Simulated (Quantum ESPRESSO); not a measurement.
# AlN: electronic free energy of the static lattice less the lowest against volume, fitted and tested on a withheld row

System: AlN, 1 Al and 1 N in the cell, space group F-43m. From the study “AlN (F-43m): mode Grüneisen parameters from a pressure series”.

Method: DFT LDA, scalar-relativistic, plane waves, PseudoDojo norm-conserving pseudopotentials (Quantum ESPRESSO 7.5). Settings shared by all rows: cutoff 92 Ry, 8×8×8 k-mesh, fixed occupations, SCF threshold 1.00e-12 Ry.

Each row is one run; the cell is scaled evenly and the fractional positions agree within 0.0002.

The table, with one value held back (times on 4 MPI ranks of Arm Neoverse V1, shared host):

```csv
volume (Å³/atom),electronic free energy of the static lattice less the lowest (meV/atom),time
9.3736,46.65,7.7 s
9.5101,31.31,4.4 s
9.6562,18.52,4.5 s
9.8135,8.69,4.3 s
9.9837,2.31,4.8 s
10.169,0.00,4.3 s
10.372,?,4 s
```

**Question.** Choose a law, fit it, and give the withheld electronic free energy of the static lattice less the lowest (volume = 10.372 Å³/atom).

**Law.** Energy against volume follows the Birch–Murnaghan form, which is a polynomial in the Eulerian strain: third order, a cubic in t = (V/9.8135)^(−2/3) − 1. In symbols, E = c0 + c1 t + c2 t² + c3 t³, with electronic free energy of the static lattice less the lowest in meV/atom.

**Fit.** Least squares on 6 rows gives c0 = 8.6905, c1 = 738.629, c2 = 15651 and c3 = -1904.5.

```csv
volume (Å³/atom),t,computed,fit,computed − fit
9.3736,0.031047,46.65,46.651,-0.001
9.5101,0.021157,31.31,31.305,0.005
9.6562,0.010831,18.52,18.524,-0.004
9.8135,0,8.69,8.691,-0.001
9.9837,-0.011398,2.31,2.308,0.002
10.169,-0.023444,0.00,0.001,-0.001
```

The slope vanishes at t = -0.0235, so the minimum lies at V = 9.8135 × (1 + t)^(−3/2) = 10.17 Å³/atom. There B = V d²E/dV² = (4/9)(1 + t)² (d²E/dt²) / V = 211 GPa.

**Prediction.** At volume = 10.372 Å³/atom, t = -0.036228, so the law predicts 2.563 meV/atom. The computed value is 2.54 meV/atom, 0.023 below the prediction. The row lies beyond the fitted rows, so this is an extrapolation. The miss is 8.7 times the rms residual of the fit, 0.003.

[Host names and launcher messages were left out of these logs when they were recorded.]

[Logs are printed without paths, hosts, clocks, repeated set-up lines and the standing remarks that a program may print on its own settings, such as how far it seeks lower states.]

[Hosts, paths, dates, database ids (printed as entryN), source tags and the programs' standing remarks are cut or masked in the printed files.]
